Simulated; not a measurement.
**SrVO3: parallel and opposed starts**

Wanted: the moments of SrVO3 and the energy of each order that was tried.

Main program and level: unnamed code; PBE with U = 3.2 eV on V d; plane-wave spin-polarised DFT, collinear, default PAW files, self-consistent single point.

### 1. Starting point

The structure is cubic, space group Pm-3m (No. 221). The conventional cell has a = 3.841 Å, b = 3.841 Å, c = 3.841 Å, α = 90.00°, β = 90.00°, γ = 90.00°. Nearest to Sr lie 12 O at 2.72 Å. V has 6 O at 1.92 Å nearest. Nearest to O lie 2 V at 1.92 Å and 4 Sr at 2.72 Å. Farther neighbours and most contacts between anions are not listed.

### 2. Order 1, typed as ferro +

The density is converged from the given moments; the state reached depends on that start.

All moments start parallel, the simplest order.

input.yaml reads:

```yaml
crystal:
  lattice:
    - [3.8409, 0.0, 0.0]
    - [0.0, 3.8409, 0.0]
    - [0.0, 0.0, 3.8409]
  atoms:
    - { symbol: Sr, position: [0.5, 0.5, 0.5] }
    - { symbol: V, position: [0.0, 0.0, 0.0], spin: 2.0 }
    - { symbol: O, position: [0.5, 0.0, 0.0] }
    - { symbol: O, position: [0.0, 0.5, 0.0] }
    - { symbol: O, position: [0.0, 0.0, 0.5] }
magnetization:
  spin_polarized: true
kpoints:
  mp_grid: { grid: [8, 8, 8] }
hamiltonian:
  xc: pbe
  hubbard:
    sites: [{ species: V, l: d, u_eff: 3.2 }]
    projectors: ortho-atomic
scf:
  occupations: { method: fermi_dirac, width: 0.02 }
checkpoint:
  write: ground.run
  compress: false
  write_wavefunctions: false
  write_every: 100000
output:
  write_density: true
  write_potential: true
  elf: true
  volumetric_format: npy
```

Launch:

```
dft run input.yaml --threads 4 --pin off --max-ram 8192MiB --backend cpu --events-out ev --progress --plain --runs-dir out
```

Numbers of over 12 decimals in the logs are rounded to 6 here.

The program printed:

```text
Engine: dft, x86_64-unknown-linux-gnu
Pseudopotentials: kind: paw
Pseudopotential: Sr, paw, valence charge 10, recommended cutoff 420 eV (normal), Sr.paw
Pseudopotential: V, paw, valence charge 13, recommended cutoff 420 eV (normal), V.paw
Pseudopotential: O, paw, valence charge 6, recommended cutoff 420 eV (normal), O.paw
Functional definition: PBE
  parameter kappa = 0.804
  parameter beta = 0.066725
  exchange = pbe_x(kappa = kappa, mu = beta*pi^2/3)
  correlation = pbe_c(beta = beta)
Crystal: 5 atoms, lattice volume = 56.663 Å³
Basis set: ecut = 420 eV, 1141 PW (Γ)
Bands: 27, of which v1, the nominal top of the filled ones, is band 21 counted from 1 (20 counted from 0)
Symmetry: 48 space group operations
Space group: Pm-3m (ITA 221), of the structure as read, at distance tolerance 3.8e-5 Å
Magnetic group: BNS 221.92 (UNI 1594), of the structure as read, at distance tolerance 3.8e-5 Å
k-points: 35 of 512
Non-local potential: Sr, projectors of the file, l = 0: 3, l = 1: 2, l = 2: 2
Non-local potential: V, projectors of the file, l = 0: 3, l = 1: 2, l = 2: 3, l = 3: 1
Non-local potential: O, projectors of the file, l = 0: 2, l = 1: 2, l = 2: 1
PAW form: soft (Blöchl's): semilocal exchange-correlation on the pseudo side does not see the compensation charge
PAW one-centre angular grid: Sr, 110 points (default); XC on 64 Gauss nodes
PAW one-centre angular grid: V, 590 points (default); XC on 64 Gauss nodes
PAW one-centre angular grid: O, 110 points (default); XC on 64 Gauss nodes
Initial density: superposition of atomic densities (chi_scale 0.1, normalization cell, long waves kept (reshape's long-wave potential 0.00 eV rms))
Starting moments: Σ|m| = 2 μB on 1 of 5 sites
Initial wavefunctions: pseudopotential atomic-orbital guess
Functional: x = pbe(κ = 0.804, μ = 0.219515), c = pbe(β = 0.066725)
SCF iter   1: F=—  HF=-8161.718542 eV  |F-HF|=—  |Δ(HF+E_count)|=         —  Δρ=4.89e-2 (↑4.89e-2 ↓3.49e-2)  dr2=1.48e0  dr2_m=6.20e-1  M=1.000 μB ∫|m|=1.576 μB  β_m=0.30  ethr=3.10e-3  ⟨swp⟩=7.3  Hψ=8875  notcnv=0
preconditioner: auto → Resta (q_TF=auto, 2.585 Å⁻¹)  ε∞=5.3  [insulator: Δε(μ)=0.094 eV  Ē_g=13.226 eV  σ=0.020 eV  W_gap=0.56  n_scr=18 (ndim 8)  ℏωp=27.5 eV  f_vac=0.000  D(μ)=0.61/eV (n_scr^D=0)  ε∞_Penn≈5.3]
spin=Collinear: Resta preconditioning applied to the charge; magnetization (m = ρ↑ − ρ↓) channel mixes plain (no charge-response kernel on spin).
SCF iter   2: F=—  HF=-8161.768492 eV  |F-HF|=—  |Δ(HF+E_count)|=   5.00e-2  Δρ=3.10e-2 (↑3.10e-2 ↓2.78e-2)  dr2=6.64e-1  dr2_m=2.93e-1  M=1.000 μB ∫|m|=1.599 μB  β_m=0.30  ethr=3.10e-3  ⟨swp⟩=2.1  Hψ=2781  notcnv=0  defer=132
SCF iter   3: F=—  HF=-8161.785838 eV  |F-HF|=—  |Δ(HF+E_count)|=   1.73e-2  Δρ=1.99e-2 (↑1.64e-2 ↓1.99e-2)  dr2=1.14e-1  dr2_m=1.44e-1  M=1.000 μB ∫|m|=1.605 μB  β_m=0.30  ethr=1.62e-3  ⟨swp⟩=2.5  Hψ=3542  notcnv=0  defer=132
SCF iter   4: F=—  HF=-8161.845286 eV  |F-HF|=—  |Δ(HF+E_count)|=   5.94e-2  Δρ=1.42e-2 (↑1.19e-2 ↓1.42e-2)  dr2=2.01e-2  dr2_m=8.13e-2  M=1.000 μB ∫|m|=1.584 μB  β_m=0.30  ethr=2.77e-4  ⟨swp⟩=2.4  Hψ=3451  notcnv=0  defer=133
SCF iter   5: F=—  HF=-8161.886230 eV  |F-HF|=—  |Δ(HF+E_count)|=   4.09e-2  Δρ=9.67e-3 (↑9.53e-3 ↓9.67e-3)  dr2=3.41e-3  dr2_m=4.66e-2  M=1.000 μB ∫|m|=1.566 μB  β_m=0.30  ethr=4.91e-5  ⟨swp⟩=2.2  Hψ=3363  notcnv=0  defer=135
SCF iter   6: F=—  HF=-8161.906618 eV  |F-HF|=—  |Δ(HF+E_count)|=   2.04e-2  Δρ=7.66e-3 (↑7.66e-3 ↓6.93e-3)  dr2=8.71e-4  dr2_m=2.73e-2  M=1.000 μB ∫|m|=1.549 μB  β_m=0.30  ethr=8.31e-6  ⟨swp⟩=2.2  Hψ=3115  notcnv=0  defer=138
SCF iter   7: F=—  HF=-8161.918062 eV  |F-HF|=—  |Δ(HF+E_count)|=   1.14e-2  Δρ=5.51e-3 (↑5.51e-3 ↓5.42e-3)  dr2=6.97e-5  dr2_m=1.55e-2  M=1.000 μB ∫|m|=1.539 μB  β_m=0.30  ethr=2.12e-6  ⟨swp⟩=2.1  Hψ=3517  notcnv=0  defer=136
Mixer restart at iter 7: flushing history
spin-set hold released at iteration 7 (site moments contracting): the magnetisation degrees of freedom join the quasi-Newton model from the next iteration; the mixer history was flushed
SCF iter   8: F=—  HF=-8161.924409 eV  |F-HF|=—  |Δ(HF+E_count)|=   6.35e-3  Δρ=4.20e-3 (↑4.20e-3 ↓4.14e-3)  dr2=5.93e-5  dr2_m=9.00e-3  M=1.000 μB ∫|m|=1.530 μB  β_m=0.65  ethr=1.70e-7  ⟨swp⟩=2.3  Hψ=3497  notcnv=0  defer=135
SCF iter   9: F=—  HF=-8161.933418 eV  |F-HF|=—  |Δ(HF+E_count)|=   9.01e-3  Δρ=7.87e-4 (↑7.87e-4 ↓3.32e-4)  dr2=1.60e-4  dr2_m=1.47e-4  M=1.000 μB ∫|m|=1.494 μB  β_m=0.82  ethr=1.45e-7  ⟨swp⟩=3.3  Hψ=4259  notcnv=0  defer=135
[...]
SCF 1 converged in 14 iterations: F = -8161.933501 eV  dr2 = 4.57e-10
  greatest PAW one-centre occupation: 1.000 electrons in one spin orbital (limit 2), on the V atom at site 1 (counted from 0), in its partial waves of l = 0
Symmetry: 12 space group operations
k-points: 65 of 512
Initial density: read from a saved state, or passed on in memory by an earlier SCF of this step, an earlier step, the calling program or the single point that the run made first
Starting moments: Σ|m| = 2 μB on 1 of 5 sites; this step starts from the density that it was given
[...]
preconditioner: auto → Kerker (q_TF=auto, 2.585 Å⁻¹)  [metal: Δε(μ)=0.022 eV  Ē_g=12.970 eV  σ=0.020 eV  W_gap=0.26  n_scr=18 (ndim 8)  ℏωp=27.5 eV  f_vac=0.000  D(μ)=0.30/eV (n_scr^D=0)]
spin=Collinear: Kerker preconditioning applied to the charge; magnetization (m = ρ↑ − ρ↓) channel mixes plain (no charge-response kernel on spin).
[...]
SCF 2 converged in 7 iterations: F = -8161.967207 eV  dr2 = 2.04e-9
Symmetry: 8 space group operations
k-points: 105 of 512
[...]
preconditioner: auto → Kerker (q_TF=auto, 2.585 Å⁻¹)  [metal: Δε(μ)=0.029 eV  Ē_g=12.969 eV  σ=0.020 eV  W_gap=0.31  n_scr=18 (ndim 8)  ℏωp=27.5 eV  f_vac=0.000  D(μ)=0.24/eV (n_scr^D=0)]
spin=Collinear: Kerker preconditioning applied to the charge; magnetization (m = ρ↑ − ρ↓) channel mixes plain (no charge-response kernel on spin).
[...]
SCF iter   7: F=-8161.953145 eV  HF=-8161.953145 eV  |F-HF|=2.39e-8  |Δ(HF+E_count)|=  9.28e-11  Δρ=4.77e-6 (↑4.77e-6 ↓3.26e-6)  dr2=2.70e-8  dr2_m=4.96e-10  M=1.000 μB ∫|m|=1.285 μB  ethr=6.60e-11  ⟨swp⟩=1.0  Hψ=17053  notcnv=0
SCF 3 converged in 7 iterations: F = -8161.953145 eV  dr2 = 2.70e-8
iter 1 solved again at ethr=1.81e-6 eV; its pass at ethr=3.10e-3 eV (dr2=7.42e-4 eV) is discarded
SCF iter   1: F=—  HF=-8161.967210 eV  |F-HF|=—  |Δ(HF+E_count)|=         —  Δρ=4.29e-6 (↑4.29e-6 ↓2.33e-6)  dr2=1.41e-8  dr2_m=1.09e-9  M=1.000 μB ∫|m|=1.231 μB  β_m=0.30  ethr=1.81e-6  ⟨swp⟩=3.1  Hψ=25494  notcnv=0
eigensolver tolerance schedule: the retry pair's looser diagonalisation over-reported the residual by 52543.95 of it (diagonalisation noise at an unbounded share of the residual, at the tolerance the schedule requests for it); recorded, not acted on — ethr = c·dr2/N_el stays at c = 1.0e-1
preconditioner: auto → Kerker (q_TF=auto, 2.585 Å⁻¹)  [metal: Δε(μ)=0.020 eV  Ē_g=12.801 eV  σ=0.020 eV  W_gap=0.23  n_scr=18 (ndim 8)  ℏωp=27.5 eV  f_vac=0.000  D(μ)=0.91/eV (n_scr^D=6)]
spin=Collinear: Kerker preconditioning applied to the charge; magnetization (m = ρ↑ − ρ↓) channel mixes plain (no charge-response kernel on spin).
SCF iter   2: F=—  HF=-8161.967207 eV  |F-HF|=—  |Δ(HF+E_count)|=   3.02e-6  Δρ=1.88e-6 (↑1.24e-6 ↓1.88e-6)  dr2=1.34e-9  dr2_m=9.15e-10  M=1.000 μB ∫|m|=1.231 μB  β_m=0.31  ethr=3.45e-11  ⟨swp⟩=7.1  Hψ=15305  notcnv=0
SCF iter   3: F=-8161.967207 eV  HF=-8161.967207 eV  |F-HF|=7.55e-10  |Δ(HF+E_count)|=  4.07e-10  Δρ=1.32e-6 (↑1.32e-6 ↓1.20e-6)  dr2=2.42e-10  dr2_m=7.21e-10  M=1.000 μB ∫|m|=1.231 μB  ethr=3.27e-12  ⟨swp⟩=1.0  Hψ=9366  notcnv=0
SCF 4 converged in 3 iterations: F = -8161.967207 eV  dr2 = 2.42e-10
Symmetry: 4 space group operations
k-points: 150 of 512
Initial wavefunctions: those read from a saved state, or passed on in memory by an earlier step or the calling program
iter 1 solved again at ethr=1.00e-12 eV; its pass at ethr=2.44e-6 eV (dr2=2.44e-10 eV) is discarded
SCF iter   1: F=—  HF=-8161.967207 eV  |F-HF|=—  |Δ(HF+E_count)|=         —  Δρ=1.32e-6 (↑1.32e-6 ↓1.21e-6)  dr2=2.44e-10  dr2_m=7.20e-10  M=1.000 μB ∫|m|=1.231 μB  ethr=1.00e-12  ⟨swp⟩=1.0  Hψ=43276  notcnv=0
spin=Collinear: Kerker preconditioning applied to the charge; magnetization (m = ρ↑ − ρ↓) channel mixes plain (no charge-response kernel on spin).
SCF iter   2: F=—  HF=-8161.967206 eV  |F-HF|=—  |Δ(HF+E_count)|=   4.57e-7  Δρ=4.26e-5 (↑4.26e-5 ↓3.71e-5)  dr2=2.80e-6  dr2_m=1.43e-7  M=1.000 μB ∫|m|=1.232 μB  ethr=2.44e-6  ⟨swp⟩=1.0  Hψ=30445  notcnv=0
SCF iter   3: F=—  HF=-8161.967207 eV  |F-HF|=—  |Δ(HF+E_count)|=   4.28e-7  Δρ=1.41e-5 (↑1.41e-5 ↓1.03e-5)  dr2=3.07e-7  dr2_m=7.07e-9  M=1.000 μB ∫|m|=1.232 μB  ethr=8.93e-9  ⟨swp⟩=1.0  Hψ=17400  notcnv=0
SCF iter   4: F=-8161.967207 eV  HF=-8161.967207 eV  |F-HF|=1.95e-9  |Δ(HF+E_count)|=   1.83e-8  Δρ=2.42e-6 (↑2.42e-6 ↓1.69e-6)  dr2=5.24e-9  dr2_m=6.63e-10  M=1.000 μB ∫|m|=1.232 μB  ethr=2.44e-10  ⟨swp⟩=1.0  Hψ=17400  notcnv=0
an SCF along what the orbitals of the run's state read of its open shells (or to have them read: on a GPU, or by another smearing), with 44 of the crystal's symmetry operations given up (150 k-points in place of 35), reached no lower state that the run goes on to. This is no proof of a minimum
SCF converged after 3 iterations
Magnetization: 1.0000 μB (21.0000 up, 20.0000 down)
Absolute magnetization: 1.2313 μB (∫|ρ↑−ρ↓|, with the PAW one-centre terms)
Spin contamination: 0.0318 ħ² per cell (⟨S²⟩ above its minimum at these occupations)
Per-site moments (μB) at R_I (Å): [(0.0013876, 1.120320), (0.852789, 0.792185625), (-0.034672, 0.792185625), (-0.034672, 0.792185625), (-0.034672, 0.792185625)]
Free energy (F): -8161.967207 eV
Harris-Foulkes:  -8161.967207 eV  (|F-HF|=7.55e-10)
Internal energy: -8161.966024 eV  (E = F + TS)
E sigma→0 (E₀):  -8161.966615 eV
Entropy (-TS):   -0.001182 eV (-0.236 meV/atom)
Fermi energy:    11.961576 eV
--- Per-component energies (eV) ---
  E_band       = -221.785734
  E_kinetic    = 1111.998908
  E_local      = -2636.953888  (includes V_loc(G=0)·N_el)
  E_nonlocal   = 295.394254
  E_hartree    = 980.796317
  E_xc         = -528.719597
  E_vxc        = -614.718993  (∫ρ·V_xc dr)
  E_hubbard    = 2.841397  (on-site DFT+U / exact-exchange correction)
  E_vhub       = 0.453170  (the Hubbard potential's part of the band-sum identity)
  E_paw        = -4278.274065  (= ΣΔE_a)
  E_vpaw       = -339.559357  (= ΣTr[D̂ρ^β])
  E_aug_tail   = 0.007693  (compensation charges beyond the density's cutoff)
  E_ewald      = -3109.057044
  E_smearing   = -0.001182  (= −TS)
  E_closure    = 0.000000  (closes the sum)
  Σ components = -8161.967207   (vs F -8161.967207, Δ=0.00e0)
--- Band table (eV; the first three rows and the last of 130) ---
  k-point 0 ↑: bands = [... 17 lower, 9.4196, 10.2301, 10.2491, 10.2491, 11.2648, 11.2648, 13.6239, 13.6239, ... 2 higher]
  k-point 1 ↑: bands = [... 17 lower, 9.7271, 9.7659, 10.1061, 10.2851, 11.4725, 11.6901, 13.6350, 14.1417, ... 2 higher]
  k-point 2 ↑: bands = [... 17 lower, 8.9444, 9.8311, 9.9448, 10.4109, 11.9672, 12.3870, 13.6644, 15.0353, ... 2 higher]
  k-point 64 ↓: bands = [... 17 lower, 10.5575, 10.6190, 10.6190, 14.7858, 14.7858, 15.8274, 17.8270, 17.8270, ... 2 higher]
Occupation matrices written to <dir>
```

Wall time 69 s (4 threads of Intel Xeon Platinum 8259CL at 2.50GHz (Skylake/Cascade Lake), shared host); peak memory 1.4 GiB; 4.2 min of CPU time.

The column dr2 measures how far the density is from self-consistency, as an energy; F and HF (Harris–Foulkes) agree once it is small.

Site moment by atom:

```csv
atom,site moment (μB)
Sr1,0.001
V2,0.853
O3,-0.035
O4,-0.035
O5,-0.035
```

The run ends ferromagnetic, with moments up to 0.853 μB.

Spin density in the ac plane at fractional y = 0.000, with atoms of V and O within 0.2 Å of it.

Ten even steps from '0' (-0.1 e/Å³) to '9' (1.3 e/Å³), each cell a mean:
```
75100000000025
22100000000022
00000000000000
00000000000000
00000000000000
00000000000000
00000000000000
00000000000000
00000000000000
00000000000000
00000000000000
11100000000011
64100000000025
96100000000027
```
Columns run along a (3.8 Å), rows up along c (3.8 Å). Atoms in or near the plane, at fractional coordinates: V at (0.00, 0.00), O at (0.50, 0.00), O at (0.00, 0.50).

Valence density in the ac plane at fractional y = 0.000, with atoms of V and O within 0.2 Å of it. It is the smooth field of the valence electrons, not physical close to the nuclei.

Ten even steps from '0' (0 e/Å³) to '9' (15 e/Å³), each cell a mean:
```
85100133210026
32000011100012
00000000000000
00000000000000
11000000000001
32000000000012
43100000000013
32100000000013
21000000000001
00000000000000
00000000000000
21000011000001
74100123210025
97200234310038
```
Columns run along a (3.8 Å), rows up along c (3.8 Å). Atoms in or near the plane, at fractional coordinates: V at (0.00, 0.00), O at (0.50, 0.00), O at (0.00, 0.50).

ELF in the ac plane at fractional y = 0.000, with atoms of V and O within 0.2 Å of it. It is the smooth field of the valence electrons, not physical close to the nuclei.

Ten even steps from '0' (0.02) to '9' (0.81), each cell a mean:
```
99626986894389
87315999984158
32103799852113
44311255421244
99841011102589
79973000014898
37984000015996
68983000015998
99951000002799
66421134311356
22112588741012
76314999983136
99626987994279
89726963794389
```
Columns run along a (3.8 Å), rows up along c (3.8 Å). Atoms in or near the plane, at fractional coordinates: V at (0.00, 0.00), O at (0.50, 0.00), O at (0.00, 0.50).

### 3. Order 2, typed as antiferro q=(1/2,1/2,1/2) +−

Wavevectors q are in fractions of the reciprocal vectors of the first cell as typed.

Opposed moments come next; the k mesh has the same density, so that energies compare.

The shells start from the occupation matrices of the lowest run so far, in the hope that the orders share one orbital state.

The cell is doubled to 10 atoms to hold this order.

input.yaml reads:

```yaml
crystal:
  lattice:
    - [7.6818, 0.0, 0.0]
    - [3.8409, 3.8409, 0.0]
    - [3.8409, 0.0, 3.8409]
  atoms:
    - { symbol: Sr, position: [0.75, 0.5, 0.5] }
    - { symbol: Sr, position: [0.25, 0.5, 0.5] }
    - { symbol: V, position: [0.0, 0.0, 0.0], spin: 2.0 }
    - { symbol: V, position: [0.5, 0.0, 0.0], spin: -2.0 }
    - { symbol: O, position: [0.25, 0.0, 0.0] }
    - { symbol: O, position: [0.75, 0.0, 0.0] }
    - { symbol: O, position: [0.75, 0.5, 0.0] }
    - { symbol: O, position: [0.25, 0.5, 0.0] }
    - { symbol: O, position: [0.75, 0.0, 0.5] }
    - { symbol: O, position: [0.25, 0.0, 0.5] }
magnetization:
  spin_polarized: true
kpoints:
  mp_grid: { grid: [4, 8, 8] }
hamiltonian:
  xc: pbe
  hubbard:
    occupation_matrices:
      a1_more:
        matrix:
          - [0.3242, -0.0083, -0.0083, 0.0, 0.0165]
          - [-0.0083, 0.5136, 0.1975, -0.0143, 0.1975]
          - [-0.0083, 0.1975, 0.5136, 0.0143, 0.1975]
          - [0.0, -0.0143, 0.0143, 0.3242, 0.0]
          - [0.0165, 0.1975, 0.1975, 0.0, 0.5136]
      a1_less:
        matrix:
          - [0.2963, -0.0022, -0.0022, 0.0, 0.0043]
          - [-0.0022, 0.1623, -0.0113, -0.0037, -0.0113]
          - [-0.0022, -0.0113, 0.1623, 0.0037, -0.0113]
          - [0.0, -0.0037, 0.0037, 0.2963, 0.0]
          - [0.0043, -0.0113, -0.0113, 0.0, 0.1623]
    sites:
      - { site: 2, l: d, u_eff: 3.2, starting_ns: [{ spin: up, occupation_matrix: a1_more }, { spin: down, occupation_matrix: a1_less }] }
      - { site: 3, l: d, u_eff: 3.2, starting_ns: [{ spin: up, occupation_matrix: a1_less }, { spin: down, occupation_matrix: a1_more }] }
    projectors: ortho-atomic
scf:
  occupations: { method: fermi_dirac, width: 0.02 }
  lower_state_search: "off"
checkpoint:
  write: ground.run
  compress: false
  write_wavefunctions: false
  write_every: 100000
```

The program printed:

```text
Warning: crystal.symmetry: narrowed to the stabiliser of the occupation matrices — unitary ops 48 → 4, anti-unitary 48 → 4; lowered by the specified shells (site 2, l: d), (site 3, l: d); largest admitted image defect 4.4e-16, smallest excluded 9.6e-5 — at a rounding scale rather than a splitting's, so precision (not physics) most likely lowered the group: (i) a fixed point transcribed at too few decimals — re-emit the block at full precision (to 7 decimals or more, rounded to nearest) from a symmetrised source (a converged report's `n_mat` / `n_mat_spinor`) (of a frozen-density pass: in the run whose state it reads); [rest of the remark cut]
[...]
Crystal: 10 atoms, lattice volume = 113.326 Å³
Basis set: ecut = 420 eV, 2229 PW (Γ)
Bands: 53, of which v1, the nominal top of the filled ones, is band 41 counted from 1 (40 counted from 0)
Symmetry: 4 space group operations
k-points: 78 of 256
[...]
Starting moments: Σ|m| = 4 μB on 2 of 10 sites
[...]
SCF iter   1: F=—  HF=-16323.847547 eV  |F-HF|=—  |Δ(HF+E_count)|=         —  Δρ=5.14e-2 (↑5.14e-2 ↓5.14e-2)  dr2=3.60e0  dr2_m=1.77e0  M=0.000 μB ∫|m|=2.397 μB  β_m=0.30  ethr=3.10e-3  ⟨swp⟩=8.0  Hψ=17950  notcnv=0  defer=43
[...]
SCF iter  13: F=-16323.999153 eV  HF=-16323.999153 eV  |F-HF|=8.37e-8  |Δ(HF+E_count)|=   1.50e-7  Δρ=5.87e-6 (↑5.87e-6 ↓5.87e-6)  dr2=9.81e-8  dr2_m=2.17e-9  M=0.000 μB ∫|m|=2.038 μB  ethr=1.22e-10  ⟨swp⟩=1.0  Hψ=11313  notcnv=0
SCF 1 converged in 13 iterations: F = -16323.999153 eV  dr2 = 9.81e-8
[...]
SCF converged after 13 iterations
Magnetization: 0.0000 μB (41.0000 up, 41.0000 down)
Absolute magnetization: 2.0369 μB (∫|ρ↑−ρ↓|, with the PAW one-centre terms)
[...]
Per-site moments (μB) at R_I (Å): [(1.9458413209369193e-16, 1.120320), (-1.8853244233464007e-16, 1.120320), (0.755499, 0.792186), (-0.755499, 0.792185625), (1.9003493520010875e-16, 0.792185625), (-1.4844180004273326e-16, 0.792186), (-1.4061158211944994e-17, 0.792185625), (2.774295634661527e-17, 0.792185625), (-5.082323234776283e-17, 0.792185625), (6.213877659502587e-17, 0.792185625)]
Free energy (F): -16323.999153 eV
[...]
Internal energy: -16323.999153 eV  (E = F + TS)
E sigma→0 (E₀):  -16323.999153 eV
Entropy (-TS):   -0.000001 eV (-0.000 meV/atom)
Fermi energy:    11.673567 eV
[...]
--- Specified on-site occupations, and those of the state reported ---
  electrons in the specified blocks: 6.5374 specified, 6.5088 found
  site 2 (l=d) ↑: largest change of an orbital's occupation 0.0782; electrons 2.1892 specified, 2.0944 found; spectral distance 0.1084
  site 3 (l=d) ↓: largest change of an orbital's occupation 0.0782; electrons 2.1892 specified, 2.0944 found; spectral distance 0.1084
[...]
Occupation matrices written to <dir>
```

Elapsed: 9.5 s, on 4 threads; peak memory 1.1 GiB; 36 s of CPU time.

Site moment by atom:

```csv
atom,site moment (μB)
Sr1,0.000
Sr2,0.000
V3,0.755
V4,-0.755
O5,0.000
O6,0.000
O7,0.000
O8,0.000
O9,0.000
O10,0.000
```

The run ends antiferromagnetic, with moments up to 0.755 μB, 6.47 meV an atom below the first run in free energy.

(Part 1 of 2 ends here.)

[Logs and program files are shortened in this print: banners, set-up blocks, solver, clock and traceback lines can be left out without a mark of their own.]

[Logs are printed without paths, hosts, clocks, repeated set-up lines and the standing remarks that a program may print on its own settings, such as how far it seeks lower states.]

[Hosts, paths, dates, database ids (printed as entryN), source tags and the programs' standing remarks are cut or masked in the printed files.]

[Where a cell is said to come from a database of computed structures, the database is the Materials Project.]
